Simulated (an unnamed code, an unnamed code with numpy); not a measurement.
## LaN: pressure against V/V0, fitted and tested on a withheld row

System: LaN, 2 La and 2 N in the cell, space group P4/nmm. Cell as run: a = 4.351, b = 4.351, c = 3.547 Å, angles 90.0, 90.0, 90.0°, 4 atoms. From the study “LaN: band edges against volume”.

Method: DFT LDA, scalar-relativistic, plane waves, PAW (unnamed code). Settings shared by all rows: cutoff 420 eV, 6×6×8 k-mesh. A parabola through the 4 points from -3.1 to 5.1 GPa with the conduction minimum at Γ gives a gap of 1.19 eV and a slope of -89 meV/GPa at zero pressure. Semilocal functionals usually give gaps that are too small, and light masses that are too light along with them. Spin–orbit coupling is left out, which can shift and split bands of the heavier elements.

Results; the value marked ? is withheld:

| V/V0 | pressure (GPa) |
| --- | --- |
| 0.85 | 18.35 |
| 0.9 | ? |
| 0.94 | 5.09 |
| 0.97 | 2.25 |
| 1.03 | -1.76 |
| 1.06 | -3.11 |

**Question.** Fit the rows given and predict the pressure at V/V0 = 0.9.

**Law.** The bulk modulus is B = −dP/d ln V, and it changes with volume, so the pressure is fitted as a parabola in u = ln(V/0.97). In symbols, P = c0 + c1 u + c2 u², with pressure in GPa.

**Fit.** Least squares on 5 rows gives c0 = 2.2183, c1 = -84.5925 and c2 = 283.685.

| V/V0 | u | computed | fit | computed − fit |
| --- | --- | --- | --- | --- |
| 0.85 | -0.13206 | 18.35 | 18.337 | 0.013 |
| 0.94 | -0.031416 | 5.09 | 5.156 | -0.066 |
| 0.97 | 0 | 2.25 | 2.218 | 0.032 |
| 1.03 | 0.060018 | -1.76 | -1.837 | 0.077 |
| 1.06 | 0.088728 | -3.11 | -3.054 | -0.056 |

At V = 0.97, where u = 0, the slope gives B = −dP/d ln V = 84.6 GPa. The fit crosses zero pressure at u = 0.0291, V = 0.9986.

**Prediction.** At V/V0 = 0.9, u = -0.074901, so the law predicts 10.146 GPa. The computed value is 9.98 GPa, 0.166 below the prediction (1.6 % of it). The row lies between fitted rows, so this is an interpolation. The miss is 3.1 times the rms residual of the fit, 0.054.

Measured cost of this study's runs, whether or not they are used above (unnamed code, LDA, LaN, 4 atoms, cutoff 420 eV), all on 4 threads of Arm Neoverse V1, shared host:

| run | k-mesh | dense mesh | runs | wall time |
| --- | --- | --- | --- | --- |
| SCF | 4×4×6 | – | 1 | 0.98 s |
| cell relaxation | 6×6×8 | – | 9 | 2.9 to 14 s each |
| SCF, dense-mesh levels and bands, from a saved state | 6×6×8 | 10×10×12 | 5 | 3.7 to 4.3 s each |
| SCF and states at listed k-points, from a saved state | 6×6×8 | – | 18 | 1.5 to 4.6 s each |
| SCF, dense-mesh levels and bands, from a saved state | 6×6×8 | 10×10×14 | 1 | 3.9 s |

[Hosts, paths, dates, database ids (printed as entryN), source tags and the programs' standing remarks are cut or masked in the printed files.]
